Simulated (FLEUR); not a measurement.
# Collinear magnetic orders of FeCo (Wairauite) with FLEUR, part 2 of 4

Aim: find out whether FeCo (Wairauite) carries moments, and which collinear order costs least.

FLEUR MaX-R8.1; PBE; all-electron FLAPW, Dirac cores, scalar-relativistic bands.

So far, largest spin moment in the muffin-tin sphere (μB): step 2 (order 1, typed as ferro ++) 2.85.

### 3. Run 2 (antiferro q=(0,1/2,1/2) +-+-)

An opposed order shows whether neighbours prefer unlike signs.

The cell is doubled to 4 atoms to hold this order. The mesh is halved along the doubled vector, so that both cells sample the same points. The k list default-1 (kpts.xml, not shown) is a Γ-centred 10×5×10 mesh.

Contents of inp.xml:

```
<?xml version="1.0" encoding="UTF-8" standalone="no"?>
<fleurInput fleurInputVersion="0.39">
   <comment>
      FeCo
   </comment>
   <calculationSetup>
      <cutoffs Kmax="3.6" Gmax="10.8" GmaxXC="10.8" numbands="0"/>
      <scfLoop itmax="90" minDistance="0.00002" maxIterBroyd="15" imix="Anderson" alpha="0.05" precondParam="0.0" spinf="2.0" sdNocoIR="T"/>
      <coreElectrons ctail="T" frcor="F" kcrel="0" coretail_lmax="0"/>
      <xcFunctional name="pbe" relativisticCorrections="F"/>
      <magnetism jspins="2"/>
      <soc l_soc="F" theta="0.0" phi="0.0" spav="F"/>
      <expertModes spex="0" secvar="F"/>
      <geometryOptimization l_f="F" forcealpha="1.0" forcemix="BFGS" epsdisp="0.00001" epsforce="0.00001"/>
      <ldaU l_linMix="F" mixParam="0.05" spinf="1.0"/>
   </calculationSetup>
   <cell>
      <bzIntegration valenceElectrons="66.0" mode="hist" fermiSmearingEnergy="0.00110248">
         <kPointListSelection listName="default-1"/>
         <xi:include xmlns:xi="http://www.w3.org/2001/XInclude" href="kpts.xml"> </xi:include>
      </bzIntegration>
      <xi:include xmlns:xi="http://www.w3.org/2001/XInclude" href="sym.xml"> </xi:include>
      <bulkLattice scale="1.0">
         <bravaisMatrix>
            <row-1>    5.3989475379821998     0.0000000000000000     0.0000000000000000</row-1>
            <row-2>    0.0000000000000000    10.7978950759643997     0.0000000000000000</row-2>
            <row-3>    0.0000000000000000     5.3989475379821998     5.3989475379821998</row-3>
         </bravaisMatrix>
      </bulkLattice>
   </cell>
   <atomSpecies>
      <species name="Iron (Fe) 2.801" element="Fe" atomicNumber="26">
         <mtSphere radius="2.28" gridPoints="753" logIncrement="0.016"/>
         <atomicCutoffs lmax="8" lnonsphr="6"/>
         <electronConfig flipSpins="F">
            <coreConfig>(1s1/2) (2s1/2) (2p1/2) (2p3/2)</coreConfig>
            <valenceConfig>(3s1/2) (3p1/2) (3p3/2) (4s1/2) (3d3/2) (3d5/2)</valenceConfig>
            <stateOccupation state="(3d3/2)" spinUp="1.4005" spinDown="0.9995"/>
            <stateOccupation state="(3d5/2)" spinUp="3.0" spinDown="0.6"/>
         </electronConfig>
         <energyParameters s="4" p="4" d="3" f="4"/>
         <lo type="SCLO" l="0" n="3" eDeriv="0"/>
         <lo type="SCLO" l="1" n="3" eDeriv="0"/>
      </species>
      <species name="Iron (Fe) -2.801" element="Fe" atomicNumber="26">
         <mtSphere radius="2.28" gridPoints="753" logIncrement="0.016"/>
         <atomicCutoffs lmax="8" lnonsphr="6"/>
         <electronConfig flipSpins="F">
            <coreConfig>(1s1/2) (2s1/2) (2p1/2) (2p3/2)</coreConfig>
            <valenceConfig>(3s1/2) (3p1/2) (3p3/2) (4s1/2) (3d3/2) (3d5/2)</valenceConfig>
            <stateOccupation state="(3d3/2)" spinUp="0.9995" spinDown="1.4005"/>
            <stateOccupation state="(3d5/2)" spinUp="0.6" spinDown="3.0"/>
         </electronConfig>
         <energyParameters s="4" p="4" d="3" f="4"/>
         <lo type="SCLO" l="0" n="3" eDeriv="0"/>
         <lo type="SCLO" l="1" n="3" eDeriv="0"/>
      </species>
      <species name="Cobalt (Co2.000" element="Co" atomicNumber="27">
         <mtSphere radius="2.28" gridPoints="753" logIncrement="0.016"/>
         <atomicCutoffs lmax="8" lnonsphr="6"/>
         <electronConfig flipSpins="F">
            <coreConfig>(1s1/2) (2s1/2) (2p1/2) (2p3/2)</coreConfig>
            <valenceConfig>(3s1/2) (3p1/2) (3p3/2) (4s1/2) (3d3/2) (3d5/2)</valenceConfig>
            <stateOccupation state="(3d3/2)" spinUp="1.5" spinDown="1.3"/>
            <stateOccupation state="(3d5/2)" spinUp="3.0" spinDown="1.2"/>
         </electronConfig>
         <energyParameters s="4" p="4" d="3" f="4"/>
         <lo type="SCLO" l="0" n="3" eDeriv="0"/>
         <lo type="SCLO" l="1" n="3" eDeriv="0"/>
      </species>
      <species name="Cobalt (Co-2.000" element="Co" atomicNumber="27">
         <mtSphere radius="2.28" gridPoints="753" logIncrement="0.016"/>
         <atomicCutoffs lmax="8" lnonsphr="6"/>
         <electronConfig flipSpins="F">
            <coreConfig>(1s1/2) (2s1/2) (2p1/2) (2p3/2)</coreConfig>
            <valenceConfig>(3s1/2) (3p1/2) (3p3/2) (4s1/2) (3d3/2) (3d5/2)</valenceConfig>
            <stateOccupation state="(3d3/2)" spinUp="1.3" spinDown="1.5"/>
            <stateOccupation state="(3d5/2)" spinUp="1.2" spinDown="3.0"/>
         </electronConfig>
         <energyParameters s="4" p="4" d="3" f="4"/>
         <lo type="SCLO" l="0" n="3" eDeriv="0"/>
         <lo type="SCLO" l="1" n="3" eDeriv="0"/>
      </species>
   </atomSpecies>
   <atomGroups>
      <atomGroup species="Iron (Fe) 2.801">
         <relPos label="                   1">1.000/2.000 .0000000000 1.000/2.000</relPos>
         <force calculate="T" relaxXYZ="TTT"/>
      </atomGroup>
      <atomGroup species="Iron (Fe) -2.801">
         <relPos label="                   2">1.000/2.000 1.000/2.000 1.000/2.000</relPos>
         <force calculate="T" relaxXYZ="TTT"/>
      </atomGroup>
      <atomGroup species="Cobalt (Co2.000">
         <relPos label="                   3">.0000000000 .0000000000 .0000000000</relPos>
         <force calculate="T" relaxXYZ="TTT"/>
      </atomGroup>
      <atomGroup species="Cobalt (Co-2.000">
         <relPos label="                   4">.0000000000 1.000/2.000 .0000000000</relPos>
         <force calculate="T" relaxXYZ="TTT"/>
      </atomGroup>
   </atomGroups>
   <output dos="F" band="F" slice="F">
      <bandDOS minEnergy="-.5*Htr" maxEnergy="0.5*Htr" sigma="0.015" storeEVData="T"/>
      <plotting iplot="0" polar="F">
         <plot TwoD="T" vec1="  1.0  0.0  0.0" vec2="  0.0  1.0  0.0" vec3="  0.0  0.0  1.0" zero="  0.0  0.0  0.0" file="plot"/>
      </plotting>
      <moessbauerParams electricFieldGradient="F" isomerShift="F" coreHyperfine="F" valenceHyperfine="F"/>
   </output>
</fleurInput>
```

Contents of crystal.txt:

```
FeCo
&input film=F cartesian=F /
2.85700000000  0.00000000000  0.00000000000
0.00000000000  5.71400000000  0.00000000000
0.00000000000  2.85700000000  2.85700000000
1.8897261246
1.0 1.0 1.0

4
26 0.50000000000  0.00000000000  0.50000000000 : 2.801
26 0.50000000000  0.50000000000  0.50000000000 : -2.801
27 0.00000000000  0.00000000000  0.00000000000 : 2.000
27 0.00000000000  0.50000000000  0.00000000000 : -2.000

&kpt div1=10 div2=5 div3=10 gamma=T /
```

Command:

```
> OMP_NUM_THREADS=1 inpgen -f crystal.txt > inpgen.log  # inp.xml is then edited as shown
> OMP_NUM_THREADS=1 mpirun -n 4 fleur_MPI > fleur.log
```

Output:

```text
[banner, memory and clock lines left out]
Welcome to FLEUR        (www.flapw.de)
      MaX-Release 8.1          (www.max-centre.eu)

 ========== k-point set info ==========
 Selected k-point list: default-1
 k-point list type: mesh
 10 x 5 x 10
 Number of k points: 156

 ------------Calculation Setup---------------------------
 Number of PE/node        :            4
 Number of OMP-threads    :            1
 k-points in parallel     :            4
 pe's per k-point         :            1
 No of k-point loops      :           39
 Eigenvalue solver        :       lapack
 Number of basis functions:          296
 Approximate size of matrices (H+S) per k-point:         0.001 GB
 Iteration:     1   Distance:      21.40051330 me/bohr^3
 Iteration:     2   Distance:      13.19951875 me/bohr^3
 Iteration:     3   Distance:      13.33052597 me/bohr^3
 Iteration:     4   Distance:      10.12684259 me/bohr^3
 Iteration:     5   Distance:      10.47562854 me/bohr^3
 Iteration:     6   Distance:       3.79047956 me/bohr^3
 Iteration:     7   Distance:       3.80356895 me/bohr^3
 Iteration:     8   Distance:       2.88823589 me/bohr^3
 Iteration:     9   Distance:       2.38362870 me/bohr^3
 Iteration:    10   Distance:       1.86986352 me/bohr^3
[... 21 iterations left out ...]
 Iteration:    32   Distance:       0.00148489 me/bohr^3
 Iteration:    33   Distance:       0.00129148 me/bohr^3
 Iteration:    34   Distance:       0.00077416 me/bohr^3
 Iteration:    35   Distance:       0.00063937 me/bohr^3
 Iteration:    36   Distance:       0.00033593 me/bohr^3
 Iteration:    37   Distance:       0.00025703 me/bohr^3
 Iteration:    38   Distance:       0.00019812 me/bohr^3
 Iteration:    39   Distance:       0.00021458 me/bohr^3
 Iteration:    40   Distance:       0.00006654 me/bohr^3
 Iteration:    41   Distance:       0.00001601 me/bohr^3

 ********************************************************************
 Run finished successfully
 Stop message:
   all done
 ********************************************************************

--- out.xml (last complete iteration) ---
<iteration numberForCurrentRun="   41" overallNumber="   41">
         [... left out ...]
         <bandgap value="0.0000000154" units="eV"/>
         <sumValenceSingleParticleEnergies value="-56.2874359893" units="Htr"/>
         <FermiEnergy value="0.3459975694" units="Htr"/>
         <valenceDensity>
            <mtCharges spin="1">
               <mtCharge atomType="1" total="8.7668963" s="1.2012395" p="3.1978240" d="4.3510956" f="0.0131874"/>
               <mtCharge atomType="2" total="5.9944086" s="1.1829407" p="3.1680444" d="1.6266712" f="0.0129850"/>
               <mtCharge atomType="3" total="8.3949772" s="1.2044332" p="3.1976611" d="3.9780785" f="0.0114261"/>
               <mtCharge atomType="4" total="7.6269061" s="1.1999312" p="3.1917192" d="3.2203919" f="0.0113947"/>
            </mtCharges>
            <mtCharges spin="2">
               <mtCharge atomType="1" total="5.9944086" s="1.1829407" p="3.1680444" d="1.6266712" f="0.0129850"/>
               <mtCharge atomType="2" total="8.7668963" s="1.2012395" p="3.1978240" d="4.3510956" f="0.0131874"/>
               <mtCharge atomType="3" total="7.6269061" s="1.1999312" p="3.1917192" d="3.2203919" f="0.0113947"/>
               <mtCharge atomType="4" total="8.3949771" s="1.2044332" p="3.1976611" d="3.9780785" f="0.0114261"/>
            </mtCharges>
            <spinDependentCharge spin="1" total="33.0000000" interstitial="2.2168118" mtSpheres="30.7831882"/>
            <spinDependentCharge spin="2" total="33.0000000" interstitial="2.2168118" mtSpheres="30.7831882"/>
            <totalCharge value="66.0000000000"/>
         </valenceDensity>
         [... left out ...]
         <magneticMomentsInMTSpheres units="muBohr">
            <globalMagMoment atomType="1" vec="0.00000   0.00000   2.77249"/>
            <localMagMoment atomType="1" vec="0.00000   0.00000   2.77249"/>
            <globalMagMoment atomType="2" vec="0.00000   0.00000  -2.77249"/>
            <localMagMoment atomType="2" vec="0.00000   0.00000  -2.77249"/>
            <globalMagMoment atomType="3" vec="0.00000   0.00000   0.76807"/>
            <localMagMoment atomType="3" vec="0.00000   0.00000   0.76807"/>
            <globalMagMoment atomType="4" vec="0.00000   0.00000  -0.76807"/>
            <localMagMoment atomType="4" vec="0.00000   0.00000  -0.76807"/>
         </magneticMomentsInMTSpheres>
         [... left out ...]
         <totalEnergy value="    -5332.5236156012" units="Htr">
            <sumOfEigenvalues value="    -3076.7428282717">
               <coreElectrons value="-3020.4553922824"/>
               <valenceElectrons value="-56.2874359893"/>
            </sumOfEigenvalues>
            <densityCoulombPotentialIntegral value="-8185.0884492609"/>
            <densityEffectivePotentialIntegral value="-8485.2961149162"/>
            <chargeDenXCDenIntegral value="-231.2321625053"/>
            <FockExchangeEnergyValence value="0.0000000000"/>
            <FockExchangeEnergyCore value="0.0000000000"/>
         [... left out ...]
            <tkbTimesEntropy value="0.0005469220"/>
            <freeEnergy value="-5332.5241625232"/>
            <extrapolationTo0K value="-5332.5238890622"/>
         </totalEnergy>
         <densityConvergence units="me/bohr^3">
            <chargeDensity spin="1" distance="0.0000111879"/>
            <chargeDensity spin="2" distance="0.0000112602"/>
            <overallChargeDensity distance="0.0000160129"/>
            <spinDensity distance="0.0000157325"/>
         </densityConvergence>
      </iteration>
```

Elapsed: 1.7 min, on 4 MPI ranks of AMD EPYC 9R45, shared host; peak memory 0.41 GiB.

Spin moment in the muffin-tin sphere by atom:

| atom | spin moment in the muffin-tin sphere (μB) |
| --- | --- |
| Fe1 | 2.77 |
| Fe2 | -2.77 |
| Co3 | 0.77 |
| Co4 | -0.77 |

This step gave:

- free energy: -145105.3747 eV
- program's band gap on this mesh (in a metal only a level spacing): 1.54e-8 eV
- magnetization: 0 μB
- final state: antiferromagnetic

It lies 293 meV a seeded atom over the first start, and its largest moment is 2.77 μB against 2.85 μB.

### 4. Run 3 (ferri +-)

Reversing part of the moments tests the sign of the couplings between them.

The k list default-1 (kpts.xml, not shown) is a Γ-centred 10×10×10 mesh.

Contents of inp.xml:

```
<?xml version="1.0" encoding="UTF-8" standalone="no"?>
<fleurInput fleurInputVersion="0.39">
   <comment>
      FeCo
   </comment>
   <calculationSetup>
      <cutoffs Kmax="3.6" Gmax="10.8" GmaxXC="10.8" numbands="0"/>
      <scfLoop itmax="90" minDistance="0.00002" maxIterBroyd="15" imix="Anderson" alpha="0.05" precondParam="0.0" spinf="2.0" sdNocoIR="T"/>
      <coreElectrons ctail="T" frcor="F" kcrel="0" coretail_lmax="0"/>
      <xcFunctional name="pbe" relativisticCorrections="F"/>
      <magnetism jspins="2"/>
      <soc l_soc="F" theta="0.0" phi="0.0" spav="F"/>
      <expertModes spex="0" secvar="F"/>
      <geometryOptimization l_f="F" forcealpha="1.0" forcemix="BFGS" epsdisp="0.00001" epsforce="0.00001"/>
      <ldaU l_linMix="F" mixParam="0.05" spinf="1.0"/>
   </calculationSetup>
   <cell>
      <bzIntegration valenceElectrons="33.0" mode="hist" fermiSmearingEnergy="0.00110248">
         <kPointListSelection listName="default-1"/>
         <xi:include xmlns:xi="http://www.w3.org/2001/XInclude" href="kpts.xml"> </xi:include>
      </bzIntegration>
      <xi:include xmlns:xi="http://www.w3.org/2001/XInclude" href="sym.xml"> </xi:include>
      <bulkLattice scale="1.0">
         <bravaisMatrix>
            <row-1>    5.3989475379821998     0.0000000000000000     0.0000000000000000</row-1>
            <row-2>    0.0000000000000000     5.3989475379821998     0.0000000000000000</row-2>
            <row-3>    0.0000000000000000     0.0000000000000000     5.3989475379821998</row-3>
         </bravaisMatrix>
      </bulkLattice>
   </cell>
   <atomSpecies>
      <species name="Iron (Fe) 2.801" element="Fe" atomicNumber="26">
         <mtSphere radius="2.28" gridPoints="753" logIncrement="0.016"/>
         <atomicCutoffs lmax="8" lnonsphr="6"/>
         <electronConfig flipSpins="F">
            <coreConfig>(1s1/2) (2s1/2) (2p1/2) (2p3/2)</coreConfig>
            <valenceConfig>(3s1/2) (3p1/2) (3p3/2) (4s1/2) (3d3/2) (3d5/2)</valenceConfig>
            <stateOccupation state="(3d3/2)" spinUp="1.4005" spinDown="0.9995"/>
            <stateOccupation state="(3d5/2)" spinUp="3.0" spinDown="0.6"/>
         </electronConfig>
         <energyParameters s="4" p="4" d="3" f="4"/>
         <lo type="SCLO" l="0" n="3" eDeriv="0"/>
         <lo type="SCLO" l="1" n="3" eDeriv="0"/>
      </species>
      <species name="Cobalt (Co-2.000" element="Co" atomicNumber="27">
         <mtSphere radius="2.28" gridPoints="753" logIncrement="0.016"/>
         <atomicCutoffs lmax="8" lnonsphr="6"/>
         <electronConfig flipSpins="F">
            <coreConfig>(1s1/2) (2s1/2) (2p1/2) (2p3/2)</coreConfig>
            <valenceConfig>(3s1/2) (3p1/2) (3p3/2) (4s1/2) (3d3/2) (3d5/2)</valenceConfig>
            <stateOccupation state="(3d3/2)" spinUp="1.3" spinDown="1.5"/>
            <stateOccupation state="(3d5/2)" spinUp="1.2" spinDown="3.0"/>
         </electronConfig>
         <energyParameters s="4" p="4" d="3" f="4"/>
         <lo type="SCLO" l="0" n="3" eDeriv="0"/>
         <lo type="SCLO" l="1" n="3" eDeriv="0"/>
      </species>
   </atomSpecies>
   <atomGroups>
      <atomGroup species="Iron (Fe) 2.801">
         <relPos label="                   1">1.000/2.000 1.000/2.000 1.000/2.000</relPos>
         <force calculate="T" relaxXYZ="TTT"/>
      </atomGroup>
      <atomGroup species="Cobalt (Co-2.000">
         <relPos label="                   2">.0000000000 .0000000000 .0000000000</relPos>
         <force calculate="T" relaxXYZ="TTT"/>
      </atomGroup>
   </atomGroups>
   <output dos="F" band="F" slice="F">
      <bandDOS minEnergy="-.5*Htr" maxEnergy="0.5*Htr" sigma="0.015" storeEVData="T"/>
      <plotting iplot="0" polar="F">
         <plot TwoD="T" vec1="  1.0  0.0  0.0" vec2="  0.0  1.0  0.0" vec3="  0.0  0.0  1.0" zero="  0.0  0.0  0.0" file="plot"/>
      </plotting>
      <moessbauerParams electricFieldGradient="F" isomerShift="F" coreHyperfine="F" valenceHyperfine="F"/>
   </output>
</fleurInput>
```

Contents of crystal.txt:

```
FeCo
&input film=F cartesian=F /
2.85700000000  0.00000000000  0.00000000000
0.00000000000  2.85700000000  0.00000000000
0.00000000000  0.00000000000  2.85700000000
1.8897261246
1.0 1.0 1.0

2
26 0.50000000000  0.50000000000  0.50000000000 : 2.801
27 0.00000000000  0.00000000000  0.00000000000 : -2.000

&kpt div1=10 div2=10 div3=10 gamma=T /
```

Output:

```text
[banner, memory and clock lines left out]
Welcome to FLEUR        (www.flapw.de)
      MaX-Release 8.1          (www.max-centre.eu)

 ========== k-point set info ==========
 Selected k-point list: default-1
 k-point list type: mesh
 10 x 10 x 10
 Number of k points: 56

 [... set-up left out ...]
 Iteration:     1   Distance:      22.18253717 me/bohr^3
 Iteration:     2   Distance:      15.60965497 me/bohr^3
 Iteration:     3   Distance:      15.36711060 me/bohr^3
 Iteration:     4   Distance:      13.62878170 me/bohr^3
 Iteration:     5   Distance:      13.77503593 me/bohr^3
[...]
<sumOfEigenvalues value="    -1538.4243026215">
               <coreElectrons value="-1510.2118500391"/>
               <valenceElectrons value="-28.2124525824"/>
            </sumOfEigenvalues>
         [... left out ...]
            <freeEnergy value="-2666.2835961965"/>
            <extrapolationTo0K value="-2666.2835246490"/>
         </totalEnergy>
         <densityConvergence units="me/bohr^3">
            <chargeDensity spin="1" distance="0.0000026144"/>
            <chargeDensity spin="2" distance="0.0000049586"/>
            <overallChargeDensity distance="0.0000040851"/>
            <spinDensity distance="0.0000067940"/>
         </densityConvergence>
      </iteration>
```

Run time: 12 s. Hardware: 4 MPI ranks; peak memory 0.23 GiB.

Spin moment in the muffin-tin sphere by atom:

| atom | spin moment in the muffin-tin sphere (μB) |
| --- | --- |
| Fe1 | 2.85 |
| Co2 | 1.82 |

Numbers from this step:

```yaml
free_energy: -72553.2728 eV
program_s_band_gap_on_this_mesh_in_a_metal_only_a_level_spacing: 8.35e-4 eV
magnetization: 4.557 μB
final_state: ferromagnetic
```

The typed pattern was not kept: a seeded moment turned or collapsed.

It lies level with the first start, and its largest moment is 2.85 μB against 2.85 μB.

(Part 2 of 4 ends here.)

[Logs and program files are shortened in this print: banners, set-up blocks, solver, clock and traceback lines can be left out without a mark of their own.]

[Logs are printed without paths, hosts, clocks, repeated set-up lines and the standing remarks that a program may print on its own settings, such as how far it seeks lower states.]

[Hosts, paths, dates, database ids (printed as entryN), source tags and the programs' standing remarks are cut or masked in the printed files.]

[Where a cell is said to come from a database of computed structures, the database is the Materials Project.]
